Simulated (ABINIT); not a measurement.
# InS (Pnnm): Bethe-Salpeter spectra with ABINIT

Aim: the absorption spectrum of InS (Pnnm) with electron-hole interaction, and what each part of the kernel does.

Main program and level: ABINIT 10.8.3; LDA and many-body steps on it, plane waves.

The database entry behind the starting cell differs from later determinations by our own check (old, unrefined inner coordinates), so it need not match the best structure at ambient conditions.

**1. The starting structure**

The structure is orthorhombic, space group Pnnm (No. 58). The conventional cell has a = 4.443 Å, b = 10.642 Å, c = 3.940 Å, α = 90.00°, β = 90.00°, γ = 90.00°. Nearest to In lie 3 S at 2.56 to 2.58 Å and 1 In at 2.80 Å. Nearest to S lie 3 In at 2.56 to 2.58 Å. Farther neighbours and most contacts between anions are not listed.

The cell and positions come from the Crystallography Open Database and are kept as given unless a step says otherwise.

**2. Empty states on the mesh, 4×1×4 mesh, 166 bands**

This step: ABINIT 10.8.3; DFT, LDA, plane waves, norm-conserving pseudopotentials.

The sums over transitions need many empty states on a uniform mesh; this step solves for them.

The input, run.abi:

```
acell 3*1.0 Angstrom
rprim 
  4.443000000000 0.000000000000 0.000000000000
  0.000000000000 10.642000000000 0.000000000000
  0.000000000000 0.000000000000 3.940000000000
ntypat 2
znucl 49 16
natom 8
typat 1 1 1 1 2 2 2 2
xred 
  0.125000000000 0.121000000000 0.000000000000
  0.875000000000 0.879000000000 0.000000000000
  0.625000000000 0.379000000000 0.500000000000
  0.375000000000 0.621000000000 0.500000000000
  0.995000000000 0.355000000000 0.000000000000
  0.005000000000 0.645000000000 0.000000000000
  0.495000000000 0.145000000000 0.500000000000
  0.505000000000 0.855000000000 0.500000000000
pp_dirpath "pseudos"
pseudos "In.upf, S.upf"
ecut 33
ngkpt 4 1 4
nshiftk 1
shiftk 0 0 0
kptopt 1
chksymbreak 0
iscf -2
irdden 1
istwfk *1
nband 166
nbdbuf 14
tolwfr 1e-09
nstep 60
prtvol 0
indata_prefix "in"
outdata_prefix "out"
tmpdata_prefix "tmp"
```

On the command line:

```sh
$ OMP_NUM_THREADS=1 mpirun -n 4 abinit run.abi > log
```

Numbers of over 12 decimals in the logs are rounded to 6 here.

The log of the run:

```text
.Version 10.8.3 of ABINIT. v10.8.2 released Aug 2026.

 Symmetries : space group Pn n m (# 58); Bravais oP (primitive ortho.)
[... echo of the input left out ...]
== DATASET  1 ==================================================================
-   mpi_nproc: 4, omp_nthreads: 1 (-1 if OMP is not activated)

--- !DatasetInfo
iteration_state: {dtset: 1, }
dimensions: {natom: 8, nkpt: 9, mband: 166, nsppol: 1, nspinor: 1, nspden: 1, mpw: 11428, }
cutoff_energies: {ecut:  33.0, pawecutdg:  -1.0, }
[...]
1.29413    1.31252    1.32434    1.33151    1.33630    1.35928    1.36247    1.37440
   1.37468    1.38113    1.41123    1.42471    1.43208    1.43723    1.43730    1.44025
   1.45050    1.45904    1.46447    1.48141    1.48830    1.49085
 prteigrs : prtvol=0 or 1, do not print more k-points.

== END DATASET(S) ==============================================================
================================================================================

 -outvars: echo values of variables after computation  --------
            nband         166
             nkpt           9
          spgroup          58
 [... the other variables as echoed above ...]

 Calculation completed.
```

Wall time 3.6 min (4 MPI ranks of Arm Neoverse V1, shared host); peak memory 0.67 GiB; 15 min of CPU time.

This step gave:

- gap: 1.442 eV
- k of the valence top: 0.5, 0, 0
- k of the conduction bottom: 0, 0, 0
- least direct gap: 2.052 eV
- k points computed: 9
- lowest point of the top converged band, above the valence top: 30.88 eV

On this mesh the gap is 1.442 eV.

The density comes from a self-consistent run that is not shown.

**3. Screening, 4×1×4 mesh, 152 bands, screening to 95.2 eV**

The RPA dielectric matrix is built and inverted for each q.

This step: RPA screening on LDA, plane waves, norm-conserving pseudopotentials.

run.abi, as its differences from that of step 2:

```diff
@@ -26,10 +26,11 @@
 chksymbreak 0
-iscf -2
-irdden 1
 istwfk *1
-nband 166
-nbdbuf 14
-tolwfr 1e-09
-nstep 60
-prtvol 0
+occopt 1
+irdwfk 1
+optdriver 3
+nband 152
+ecuteps 3.5
+inclvkb 2
+awtr 1
+symchi 1
 indata_prefix "in"
```

The log of the run:

```text
.Version 10.8.3 of ABINIT. v10.8.2 released Aug 2026.

 Symmetries : space group Pn n m (# 58); Bravais oP (primitive ortho.)
[... echo of the input left out ...]
== DATASET  1 ==================================================================
-   mpi_nproc: 4, omp_nthreads: 1 (-1 if OMP is not activated)

--- !DatasetInfo
iteration_state: {dtset: 1, }
dimensions: {natom: 8, nkpt: 9, mband: 152, nsppol: 1, nspinor: 1, nspden: 1, mpw: 11428, }
cutoff_energies: {ecut:  33.0, pawecutdg:  -1.0, }
[...]
--------------------------------------------------------------------------------
[... chi0 elements left out ...]
 For q-point:  0.000010 0.000020 0.000030
  dielectric constant =   8.4496
  dielectric constant without local fields =   9.5345

  Average fulfillment of the sum rule on Im[epsilon] for q-point    1 :     37.42  [%]
[... wings left out ...]
  q-point number  2        q = ( 0.250000, 0.000000, 0.000000) [r.l.u.]
--------------------------------------------------------------------------------
[... chi0 elements left out ...]
  Average fulfillment of the sum rule on Im[epsilon] for q-point    2 :     40.72  [%]

 [... 7 further q-points ...]
```

The job ended after 5.5 min (4 MPI ranks; peak memory 5.6 GiB).

Numbers from this step:

```yaml
eps_infinity_with_local_fields_on_this_mesh_along_the_program_s_q_direction: 8.450
the_same_without_local_fields: 9.534
plasma_frequency: 28.27 eV
plane_waves_in_the_screening_matrix: 397
```

Local fields lower ε∞ by 11 %. On a Γ-centred mesh this coarse the value itself is usually too large, while a short band sum pulls it down.

**4. Self-energy, 4×1×4 mesh, 152 bands, screening to 95.2 eV**

The self-energy is evaluated for the states that the input lists, and the levels follow from it, in one-shot runs by the linearised quasiparticle equation.

This step: G0W0 on LDA, plane waves, norm-conserving pseudopotentials.

run.abi, as its differences from that of step 3:

```diff
@@ -29,8 +29,17 @@
 irdwfk 1
-optdriver 3
+optdriver 4
 nband 152
+gwcalctyp 0
+ecutsigx 33
+symsigma 1
+nkptgw 2
+kptgw 
+  0.5000000000 0.0000000000 0.0000000000
+  0.0000000000 0.0000000000 0.0000000000
+bdgw 
+  53 56
+  53 56
 ecuteps 3.5
-inclvkb 2
-awtr 1
-symchi 1
+irdscr 1
+ppmodel 1
 indata_prefix "in"
```

The log of the run:

```text
.Version 10.8.3 of ABINIT. v10.8.2 released Aug 2026.

 Symmetries : space group Pn n m (# 58); Bravais oP (primitive ortho.)
[... echo of the input left out ...]
== DATASET  1 ==================================================================
-   mpi_nproc: 4, omp_nthreads: 1 (-1 if OMP is not activated)

--- !DatasetInfo
iteration_state: {dtset: 1, }
dimensions: {natom: 8, nkpt: 9, mband: 152, nsppol: 1, nspinor: 1, nspden: 1, mpw: 11428, }
cutoff_energies: {ecut:  33.0, pawecutdg:  -1.0, }
[...]
Band     E0 <VxcDFT>   SigX SigC(E0)      Z dSigC/dE  Sig(E)    E-E0       E
[...]
55   6.374 -13.131  -9.451  -2.475   0.795  -0.258 -12.173   0.958   7.332
       56   7.525 -13.439  -9.568  -2.727   0.784  -0.276 -12.542   0.897   8.421

== END DATASET(S) ==============================================================
================================================================================

 -outvars: echo values of variables after computation  --------
           etotal      0.0000000000E+00
            nband         152
             nkpt           9
          spgroup          58
 [... the other variables as echoed above ...]

 Calculation completed.
```

Run time: 30 s. Hardware: 4 MPI ranks; peak memory 3.1 GiB; 2 min of CPU time.

Numbers from this step:

* G0W0 gap on the points computed: 2.275 eV
* starting gap on the mesh: 1.442 eV
* k of the valence top: 0.5, 0, 0
* k of the conduction bottom: 0, 0, 0
* least direct G0W0 gap on the computed points: 2.828 eV

The gap on the mesh goes from 1.44 eV to 2.27 eV, a correction of +0.83 eV.

The gap opens by 0.833 eV; the next steps shift the empty bands rigidly by 0.833 eV. The least direct G0W0 gap is 2.828 eV, so this shift leaves the direct transitions +0.06 eV off.

**5. Excitons**

Optical absorption needs the electron-hole interaction, solved here in a basis of vertical transitions on the mesh.

This step: Bethe-Salpeter equation on LDA with a scissors shift, plane waves, norm-conserving pseudopotentials.

run.abi, as its differences from that of step 4:

```diff
@@ -29,17 +29,17 @@
 irdwfk 1
-optdriver 4
-nband 152
-gwcalctyp 0
-ecutsigx 33
-symsigma 1
-nkptgw 2
-kptgw 
-  0.5000000000 0.0000000000 0.0000000000
-  0.0000000000 0.0000000000 0.0000000000
-bdgw 
-  53 56
-  53 56
+optdriver 99
+bs_calctype 1
+mbpt_sciss 0.833 eV
+bs_loband 42
+nband 66
+bs_exchange_term 1
+bs_coulomb_term 11
+bs_coupling 0
+bs_algorithm 1
+bs_freq_mesh 0 9 0.05 eV
+zcut 0.15 eV
 ecuteps 3.5
+ecutwfn 16.5
+inclvkb 2
 irdscr 1
-ppmodel 1
 indata_prefix "in"
```

The log of the run:

```text
.Version 10.8.3 of ABINIT. v10.8.2 released Aug 2026.

 Symmetries : space group Pn n m (# 58); Bravais oP (primitive ortho.)
[... echo of the input left out ...]
== DATASET  1 ==================================================================
-   mpi_nproc: 4, omp_nthreads: 1 (-1 if OMP is not activated)

--- !DatasetInfo
iteration_state: {dtset: 1, }
dimensions: {natom: 8, nkpt: 9, mband: 66, nsppol: 1, nspinor: 1, nspden: 1, mpw: 4042, }
cutoff_energies: {ecut:  16.5, pawecutdg:  -1.0, }
electrons: {nelect:   1.08000000E+02, charge:   0.00000000E+00, occopt:   1.00000000E+00, tsmear:   1.00000000E-02, }

 Exciton: Calculation of dielectric properties by solving the Bethe-Salpeter equation
 in frequency domain and reciprocal space on a transitions basis set.
 Based on a program developed by L. Reining, V. Olevano, F. Sottile,
 S. Albrecht, and G. Onida. Incorporated in ABINIT by M. Giantomassi.

.Using double precision arithmetic ; gwpc =  8

[... cell and pseudopotentials left out ...]
--------------------------------------------------------------------------------

 ==== K-mesh for the wavefunctions ====
 Number of points in the irreducible wedge :     9
[... list of points left out ...]
 Together with  8 symmetry operations and time-reversal symmetry
 yields    16 points in the full Brillouin Zone.

 ==== Q-mesh for the screening function ====
 Number of points in the irreducible wedge :     9
[... list of points left out ...]
 Together with  8 symmetry operations and time-reversal symmetry
 yields    16 points in the full Brillouin Zone.

 vcoul_init : cutoff-mode = AUXILIARY_FUNCTION
 q-points for optical limit:   1
     1)      0.000010    0.000020    0.000030
 setmesh: FFT mesh size selected  =    24x   54x   20
          total number of points  =        25920

 ==== Fundamental parameters for the solution of the Bethe-Salpeter equation: ====
 Algorithm: Direct diagonalization.
 Dimension of the v, W matrices,  npweps  = 397
 Cutoff for the wavefunctions,    npwwfn  = 4039
 Number of k-points in the IBZ,   nkibz   = 9
 Highest empty band included,     nband   = 66
 === Spin UP ===
 Number of resonant transitions          2496
 Lowest occupied state                   42
 Highest occupied state                  54
 Lowest unoccupied state                 55
 Highest unoccupied state                66
 Minimum frequency [eV]           Emin    =   0.00
 Maximum frequency [eV]           Emax    =   9.00
 Frequency step [eV]              dE      =   0.05
 Lorentzian broadening [eV]       eta     =   0.15
 RPA L0 with KS energies and KS wavefunctions
 Scissors operator energy [eV] =          0.83
 Local fields effects (v term) included
 Excitonic effects (W term) included
 Full W_GG' included
 W is read from an external SCR file
 Resonant-only calculation (Hermitian case)

 Calculating epsilon_Macro(q-->0,w), along the following directions:
 q = (  1.336273  0.000000  0.000000) [r.l.u.]
 q = (  0.000000  3.200680  0.000000) [r.l.u.]
 q = (  0.000000  0.000000  1.184991) [r.l.u.]
 q = (  1.336273  0.000000  0.000000) [r.l.u.]
 q = (  0.000000  3.200680  0.000000) [r.l.u.]
 q = (  0.000000  0.000000  1.184991) [r.l.u.]
 Number of electrons calculated from density =  107.5863; Expected =  108.0000
 average of density, n =  0.085578
 r_s =    1.4077
 omega_plasma =   28.2188 [eV]

. Writing resonant excitonic Hamiltonian on file out_BSR; file size=   0.05 [Gb].
 Direct diagonalization of the resonant excitonic Hamiltonian, Matrix size= 2496
. Using LAPACK sequential version.
 Excitonic eigenvalues in eV up to n=   32
   2.60534   2.61943   2.63004   2.65916   2.68425   2.84169   2.87840   2.87869
   3.01999   3.09189   3.09763   3.10280   3.11037   3.26183   3.29294   3.31453
   3.32212   3.33319   3.35080   3.42211   3.42419   3.44813   3.45567   3.47724
   3.50477   3.50991   3.51426   3.52088   3.52467   3.52806   3.55582   3.55777

 First excitonic eigenvalue=    2.61 [eV]
 Last  excitonic eigenvalue=   19.61 [eV]

 GW  direct gap       2.89  0.00 [eV]
 EXC direct gap       2.61  0.00 [eV]
 EXC binding energy   0.28  0.00 [eV]

 Excitonic eigenvalues up to the GW energy gap [eV]
  1 (  2.61  0.00)
  2 (  2.62  0.00)
  3 (  2.63  0.00)
  4 (  2.66  0.00)
  5 (  2.68  0.00)
  6 (  2.84  0.00)
  7 (  2.88  0.00)
  8 (  2.88  0.00)

 Macroscopic dielectric function:
 omega [eV] <KS_RPA_nlf>  <GW_RPA_nlf>  <BSE>
   0.0000   8.2351   0.0000   7.0114   0.0000   7.5809   0.0000
   0.0500   8.2363   0.0076   7.0121   0.0039   7.5818   0.0054
   0.1000   8.2401   0.0152   7.0140   0.0078   7.5845   0.0108
   0.1500   8.2463   0.0228   7.0172   0.0117   7.5889   0.0163
   0.2000   8.2552   0.0305   7.0218   0.0157   7.5952   0.0217
   0.2500   8.2665   0.0384   7.0276   0.0196   7.6033   0.0272
   0.3000   8.2805   0.0463   7.0348   0.0236   7.6133   0.0328
   0.3500   8.2971   0.0544   7.0433   0.0277   7.6251   0.0385
   0.4000   8.3164   0.0627   7.0531   0.0318   7.6388   0.0442
   0.4500   8.3385   0.0712   7.0643   0.0359   7.6544   0.0501

 Writing KS-RPA macroscopic dielectric function without local fields to file: out_RPA_NLF_MDF
 Writing GW-RPA macroscopic dielectric function without local fields to file: out_GW_NLF_MDF
 Writing EXC Macroscopic dielectric function to file: out_EXC_MDF

== END DATASET(S) ==============================================================
================================================================================

 -outvars: echo values of variables after computation  --------
           etotal      0.0000000000E+00
            nband          66
             nkpt           9
          spgroup          58
 [... the other variables as echoed above ...]

 Calculation completed.
```

Run time: 4.7 min. Hardware: 4 MPI ranks; peak memory 1.1 GiB; 19 min of CPU time.

This step gave:

```yaml
direct_gap_of_the_transition_levels: 2.885 eV
transitions_in_the_window: 2496
first_strong_exciton_over_a_fiftieth_of_the_strongest_listed: 2.605 eV
lowest_state: 2.605 eV
binding_of_the_lowest_state_below_the_direct_gap: 0.2795 eV
coulomb_term_of_one_mesh_cell: 0.3363 eV
```

The binding is 0.83 times the screened Coulomb term of one mesh cell (0.34 eV), so it is not shown settled.

The lowest state lies at 2.605 eV, 0.279 eV under the direct gap.

Lines within 3 meV are set at the lowest of them, and the highest group, which the list may cut short, is left out. Lines of the exciton spectrum (strongest = 100):

```csv
position (eV),lines merged,"oscillator strength, relative"
2.605,1,19
2.619,1,0.1
2.630,1,41
2.659,1,0.0
2.684,1,29
2.842,1,0.0
2.878,2,100
3.020,1,31
3.092,1,0.0
3.098,1,31
3.103,1,0.3
3.110,1,10
3.262,1,0.0
3.293,1,2.8
```

The ε₂ has structure finer than the step of the table below, so its rows give means over 0.25 eV, whole bins alone (the curve runs from 0 to 9 eV). Peaks (eV: height): BSE 4.150: 15.8, 4.800: 13.0; no electron-hole interaction 4.450: 14.3, 5.150: 12.6, 6.500: 10.9; Kohn-Sham, no shift 3.650: 14.4, 4.350: 12.5, 5.700: 10.9.

Mean over the three Cartesian directions of q; broadening 0.15 eV; transition window only. Limits: finite bands, cutoff and mesh; no spin-orbit coupling; coarse k mesh; exciton not shown settled in the k mesh. Table of ε₂ by photon energy; means over each step:

```csv
photon energy (eV),BSE,no electron-hole interaction,"Kohn-Sham, no shift"
0.25,0.0273,0.0197,0.0385
0.50,0.0562,0.0402,0.0803
0.75,0.0884,0.0626,0.129
1.00,0.127,0.0881,0.193
1.25,0.174,0.119,0.286
1.50,0.239,0.157,0.450
1.75,0.335,0.209,0.870
2.00,0.500,0.284,2.26
2.25,0.875,0.412,3.33
2.50,2.20,0.698,3.67
2.75,4.01,1.71,4.76
3.00,4.81,3.09,7.71
3.25,6.15,3.68,10.6
3.50,9.60,4.14,12.2
3.75,12.8,6.67,12.2
4.00,14.4,9.80,8.88
4.25,13.7,11.4,11.4
4.50,9.85,13.3,11.6
4.75,11.9,9.38,10.7
5.00,10.9,10.3,8.66
5.25,9.09,11.9,8.63
5.50,6.97,11.1,9.82
5.75,6.72,9.40,10.7
6.00,7.43,8.35,8.75
6.25,8.07,9.32,8.26
6.50,6.54,10.7,8.25
6.75,6.16,9.48,6.81
7.00,6.33,8.25,5.26
7.25,5.48,8.25,4.48
7.50,4.34,7.53,3.13
7.75,3.84,5.64,2.24
8.00,3.11,4.75,2.10
8.25,2.32,3.62,1.59
8.50,2.28,2.41,1.46
8.75,1.88,2.19,1.29
```

**6. Triplet (no exchange term)**

run.abi, as its differences from that of step 5:

```diff
@@ -32,5 +32,5 @@
 mbpt_sciss 0.833 eV
-bs_loband 42
-nband 66
-bs_exchange_term 1
+bs_loband 45
+nband 62
+bs_exchange_term 0
 bs_coulomb_term 11
@@ -38,3 +38,3 @@
 bs_algorithm 1
-bs_freq_mesh 0 9 0.05 eV
+bs_freq_mesh 0 7 0.05 eV
 zcut 0.15 eV
```

The log of the run:

```text
.Version 10.8.3 of ABINIT. v10.8.2 released Aug 2026.

 Symmetries : space group Pn n m (# 58); Bravais oP (primitive ortho.)
[... echo of the input left out ...]
== DATASET  1 ==================================================================
-   mpi_nproc: 4, omp_nthreads: 1 (-1 if OMP is not activated)

--- !DatasetInfo
iteration_state: {dtset: 1, }
dimensions: {natom: 8, nkpt: 9, mband: 62, nsppol: 1, nspinor: 1, nspden: 1, mpw: 4042, }
cutoff_energies: {ecut:  16.5, pawecutdg:  -1.0, }
electrons: {nelect:   1.08000000E+02, charge:   0.00000000E+00, occopt:   1.00000000E+00, tsmear:   1.00000000E-02, }

 Exciton: Calculation of dielectric properties by solving the Bethe-Salpeter equation
 in frequency domain and reciprocal space on a transitions basis set.
 Based on a program developed by L. Reining, V. Olevano, F. Sottile,
 S. Albrecht, and G. Onida. Incorporated in ABINIT by M. Giantomassi.

.Using double precision arithmetic ; gwpc =  8

[... cell and pseudopotentials left out ...]
--------------------------------------------------------------------------------

 ==== K-mesh for the wavefunctions ====
 Number of points in the irreducible wedge :     9
[... list of points left out ...]
 Together with  8 symmetry operations and time-reversal symmetry
 yields    16 points in the full Brillouin Zone.

 ==== Q-mesh for the screening function ====
 Number of points in the irreducible wedge :     9
[... list of points left out ...]
 Together with  8 symmetry operations and time-reversal symmetry
 yields    16 points in the full Brillouin Zone.

 vcoul_init : cutoff-mode = AUXILIARY_FUNCTION
 q-points for optical limit:   1
     1)      0.000010    0.000020    0.000030
 setmesh: FFT mesh size selected  =    24x   54x   20
          total number of points  =        25920
[...]
average of density, n =  0.085578
 r_s =    1.4077
 omega_plasma =   28.2188 [eV]

. Writing resonant excitonic Hamiltonian on file out_BSR; file size=   0.01 [Gb].
 Direct diagonalization of the resonant excitonic Hamiltonian, Matrix size= 1280
. Using LAPACK sequential version.
 Excitonic eigenvalues in eV up to n=   32
   2.55048   2.57097   2.58861   2.59729   2.63164   2.78322   2.82645   2.85637
   2.99521   3.06667   3.06724   3.07157   3.07175   3.21564   3.23229   3.26487
   3.27232   3.31274   3.31883   3.33531   3.34030   3.40955   3.41210   3.42006
   3.44354   3.48961   3.49318   3.49621   3.50195   3.50319   3.50720   3.50760

 First excitonic eigenvalue=    2.55 [eV]
 Last  excitonic eigenvalue=    9.46 [eV]

 GW  direct gap       2.89  0.00 [eV]
 EXC direct gap       2.55  0.00 [eV]
 EXC binding energy   0.33  0.00 [eV]

 Excitonic eigenvalues up to the GW energy gap [eV]
  1 (  2.55  0.00)
  2 (  2.57  0.00)
  3 (  2.59  0.00)
[...]
7 (  2.83  0.00)
  8 (  2.86  0.00)

 Macroscopic dielectric function:
 omega [eV] <KS_RPA_nlf>  <GW_RPA_nlf>  <BSE>
   0.0000   7.4674   0.0000   6.3273   0.0000   7.2792   0.0000
   0.0500   7.4686   0.0073   6.3279   0.0037   7.2802   0.0063
   0.1000   7.4723   0.0147   6.3298   0.0074   7.2833   0.0125
[...]
0.4000   7.5460   0.0606   6.3671   0.0303   7.3462   0.0514
   0.4500   7.5674   0.0688   6.3779   0.0343   7.3644   0.0583

 Writing KS-RPA macroscopic dielectric function without local fields to file: out_RPA_NLF_MDF
 Writing GW-RPA macroscopic dielectric function without local fields to file: out_GW_NLF_MDF
 Writing EXC Macroscopic dielectric function to file: out_EXC_MDF

== END DATASET(S) ==============================================================
================================================================================

 -outvars: echo values of variables after computation  --------
           etotal      0.0000000000E+00
            nband          62
             nkpt           9
          spgroup          58
 [... the other variables as echoed above ...]

 Calculation completed.
```

Elapsed: 81 s, on 4 MPI ranks; peak memory 0.92 GiB; 5.4 min of CPU time.

The lowest triplet lies at 2.550 eV; without spin-orbit coupling triplets are dark, so no spectrum is read.

[end of part 1 of 3]

[Paths, hosts, dates, memory and timing lines, banners, echoed tables and standing remarks are left out of the program output.]

[Logs are printed without paths, hosts, clocks, repeated set-up lines and the standing remarks that a program may print on its own settings, such as how far it seeks lower states.]

[Runs of the session that timed out or met a known fault of the program may be left out.]

[Hosts, paths, dates, database ids (printed as entryN), source tags and the programs' standing remarks are cut or masked in the printed files.]

[G0W0 gaps are taken among the corrected bands and points alone; a level outside them can change the order at an edge.]

[Where the unnamed code stands beside ABINIT at settings called matched, ABINIT's density can come from a denser mesh and the files from another edition; pairs whose starting gaps differed by over 0.03 eV were left out, so agreement reads better than it is.]
